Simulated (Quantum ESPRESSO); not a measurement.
# Memo: Néel temperature of a two-coupling model of ordered FePt, by mean field and moment expansion

## What is wanted, and for which FePt

Ordered tetragonal FePt (P4/mmm) is a candidate for magnetic recording, where the ordering temperature sets the heat needed to write and the margin for storage. This memo asks how well that temperature can be had by hand from two computed exchange couplings.

The real compound is a ferromagnet well above room temperature. The couplings below favour Fe layers that alternate along c, so the temperature worked here is a Néel temperature of the computed model. It tests the hand method and is not a design value for FePt.

## Inputs

| quantity | symbol | value | unit | origin |
| --- | --- | --- | --- | --- |

Constants: $k_B$ = 8.6173×10⁻⁵ eV/K.

Fe–Fe couplings, E = −Σ over ordered pairs i ≠ j of J_ij e_i·e_j (unit vectors, each pair counted twice, J > 0 parallel); σ is the sum of cos(angle between the two moments) over the shell in the ordered pattern (computed: Quantum ESPRESSO, LDA, smearing 0.1 eV, couplings fitted to total energies of 3 collinear orders):

| shell | distance (Å) | neighbours z | J (meV) | σ |
| --- | --- | --- | --- | --- |
| 1 | 2.730 | 4 | 0.4525 | 4 |
| 2 | 3.720 | 2 | −2.848 | −2 |

The cell is the measured one, not relaxed; starting structures of one or more of the runs came from the Crystallography Open Database. With one Fe per cell, the Fe atoms form a simple tetragonal lattice. The ordering vector Q is (0, 0, 1/2) in reciprocal-lattice units.

## The law

Write the energy in Fourier components of the unit vectors, $E=-\sum_q J(q)|e_q|^2$, and keep the length of each moment fixed only on average, through a multiplier $\lambda$. Classical equipartition gives each of the three components of a mode the mean square $k_BT/[2(\lambda-J(q))]$. The average squared length must be 1, and order sets in when $\lambda$ falls to $J(Q)$:

$$k_BT_N=\frac{2}{3}\,\frac{1}{\left\langle 1/(J(Q)-J(q))\right\rangle}=\frac{2J(Q)}{3W},\qquad W=\left\langle\frac{1}{1-\gamma}\right\rangle,\quad \gamma=\frac{J(q)}{J(Q)}.$$

This is the classical random-phase (RPA) result. Mean field sets $W=1$. The corrections follow from $W=1+\langle\gamma\rangle+\langle\gamma^2\rangle+\dots$, where $\langle\gamma^n\rangle$ counts closed walks of n steps weighted by the couplings. No walk closes in one step, so $\langle\gamma\rangle=0$.

## Working

**Mean field.** The coupling sum at the ordering vector is

$$J(Q)=4\times0.4525+(-2)\times(-2.848)=7.506\ \text{meV},$$

$$T_{MF}=\frac{2\times7.506\times10^{-3}\ \text{eV}}{3\times8.6173\times10^{-5}\ \text{eV/K}}=58.07\ \text{K}.$$

**Second moment.** A two-step walk goes out and back along one bond:

$$\langle\gamma^2\rangle=\frac{4\times0.4525^2+2\times(-2.848)^2}{7.506^2}=\frac{0.8190+16.22}{7.506^2}=0.302,$$

$$T_2=\frac{58.07}{1+0.302}=44.60\ \text{K}.$$

**Third moment.** Every step runs along a lattice axis, so a closed walk needs an even number of steps. All odd moments vanish, and $T_3=44.60$ K.

**Tail.** The fourth moment was found by averaging $\gamma^4$ over a 12×12×12 mesh of q, which gives 0.150. Counting walks allows a check: each axis alone gives 6 closed four-step walks, and each pair of axes gives 24, so

$$\langle\gamma^4\rangle=\frac{36J_1^4+48J_1^2J_2^2+6J_2^4}{J(Q)^4}.$$

In three dimensions the even terms finally fall as $n^{-3/2}$. Taking that law from n = 4 onwards multiplies the fourth moment by the sum of $(4/n)^{3/2}$ over even n, which is 4.56. (When the sum is stopped at n = N, the remainder is close to $8/\sqrt{N+1}$.) Then

$$T_{tail}=\frac{58.07}{1.302+0.150\times4.56}=29.24\ \text{K}.$$

| step | symbol | value | unit |
| --- | --- | --- | --- |
| J at the ordering vector | $J(Q)$ | 7.506 | meV |
| mean-field temperature | $T_{MF}$ | 58.07 | K |
| second moment | $\langle\gamma^2\rangle$ | 0.302 | – |
| third moment | $\langle\gamma^3\rangle$ | 0 | – |
| temperature with the second moment | $T_2$ | 44.60 | K |
| with the third as well | $T_3$ | 44.60 | K |
| fourth moment | $\langle\gamma^4\rangle$ | 0.150 | – |
| with a tail: terms from the fourth on taken as ⟨γ⁴⟩(4/n)^(3/2), even n only, as the odd moments are small here; their sum of (4/n)^(3/2) is 4.56 | $T_{tail}$ | 29.24 | K |

| quantity | by hand | reference | unit | hand value less reference |
| --- | --- | --- | --- | --- |
| Néel temperature, mean field | 58.07 | 28.8 (a) | K | +29.3 (+102 %) |
| Néel temperature, second moment | 44.60 | 28.8 (a) | K | +15.8 (+55 %) |
| Néel temperature, with the tail | 29.24 | 28.8 (a) | K | +0.44 (+1.5 %) |

(a) Full calculation: RPA sum with the same couplings on displaced 12³ and 24³ meshes, extrapolated in 1/N.

## How close the expansion comes

The reference is the full RPA sum with the same couplings, so the comparison tests the series alone. Mean field is about twice too high. The second moment removes nearly half of the excess and still leaves +55 %; the third adds nothing. Most of what remains lies in the long walks, and the tail brings the estimate to within 1.5 %.

That last agreement should not be carried over to other couplings. The c-axis coupling is about six times the in-plane one, so the magnet with these couplings is close to a set of weakly linked chains. Walks on a chain return more often than the assumed tail allows, which fits the sign of the remaining miss. If $J_1$ went to zero, the true W would diverge and $T_N$ would vanish, while the tail formula would still give a finite temperature. The same happens if $J_2$ goes to zero, which leaves separate layers.

## What the number depends on

With k measured from Q in units of the inverse lattice spacings, the denominator of the RPA sum is

$$J(Q)-J(q)=P+2|J_2|(1-\cos k_z),\qquad P=2J_1(2-\cos k_x-\cos k_y).$$

Its inverse, averaged over $k_z$, is $1/\sqrt{P(P+4|J_2|)}$. For $J_1\ll|J_2|$ this gives $T_N\propto\sqrt{J_1|J_2|}$. The small coupling therefore matters as much as the large one, although it supplies only about a quarter of $J(Q)$. At the present ratio of couplings, doubling $J_1$ raises $T_N$ by nearly a half, and halving it lowers $T_N$ by about 30 %.

The runs do not fix $J_1$ even to within such a factor. Their electrons follow a Fermi–Dirac distribution of width 0.1 eV, far hotter than room temperature, and the total energies fitted are free energies that contain the electronic entropy term −TS. Between the ferromagnet and either alternating order, this term differs by more than the free energies do. Adding back half of TS, the usual estimate for zero smearing, keeps the alternating layers lowest by a much smaller margin. It also raises $J_1$ by more than the doubling considered above and makes it the larger of the two couplings. Adding back all of TS makes the ferromagnet lowest.

In the two-shell model, reversing alternate Fe rows within the layers of the ferromagnet costs $4J_1$, only about 2 meV per Fe, so a small shift in the energies changes $J_1$ greatly. Three free energies fix two couplings with nothing left over as a check. The in-plane diagonal neighbours, only slightly farther away than the c-axis ones, have no coupling of their own in the fit.

The preference for alternating layers over ferromagnetism, $4|J_2|$ or roughly 11 meV per Fe, is also smaller than the difference in the entropy term, so the sign of $J_2$ is not settled. Correcting the sign of $J_2$ alone would not rescue the number: on this lattice it turns the Néel temperature into an equal Curie temperature, still about a tenth of room temperature. Adding back TS, in half or in full, still leaves the two couplings too weak for order at room temperature. That points to a further fault besides the smearing, perhaps in the missing shells, the functional or a model with Fe moments alone; these runs do not tell which.

## Answer and next calculation

For these two couplings the hand estimate is 29 K, in good agreement with the full RPA sum once the tail is included. Stopping at the second or third moment is not enough. For a device made of FePt, the value should not be used. The couplings belong to strongly smeared electrons, and the runs behind them settle neither the sign of $J_2$ nor which coupling is the larger.

The next calculation should first repeat the three orders with smaller smearing and denser k meshes, until the couplings stop changing. It should then fit more magnetic orders, with further shells. To describe the real compound it must make the ferromagnetic sum $J(0)$ the largest and raise the ordering temperature strongly; whether LDA would do so is open. Spin–orbit coupling, absent from these runs, should then be added: an easy axis opens a gap in the spin waves and raises the temperature further. A classical Monte Carlo run would replace the RPA last, with an upward change of several per cent expected from simple lattices.

Measured cost of this study's runs, whether or not they are used above (FePt, cutoff 544.2 eV), all on 4 MPI ranks of Intel Xeon Platinum 8488C (Sapphire Rapids), shared host:

| program | run | level | atoms | k-mesh | runs | wall time |
| --- | --- | --- | --- | --- | --- | --- |
| Quantum ESPRESSO's pw.x | SCF | LDA, spin-polarised | 2 | 10×10×10 | 1 | 18 s |
| Quantum ESPRESSO's pw.x | SCF | LDA, spin-polarised | 4 | 10×5×10 | 1 | 68 s |
| Quantum ESPRESSO's pw.x | SCF | LDA, spin-polarised | 4 | 10×10×5 | 2 | 41 to 43 s each |
| Quantum ESPRESSO's pw.x | SCF | LDA | 2 | 10×10×10 | 1 | 9.6 s |
| Quantum ESPRESSO's projwfc.x | projections | LDA, spin-polarised | 4 | 10×10×5 | 1 | 2.7 s |

Each time is that of one step. Some steps read the files of earlier runs, which need not all be listed here.

[This study's Quantum ESPRESSO runs used version 7.5.]
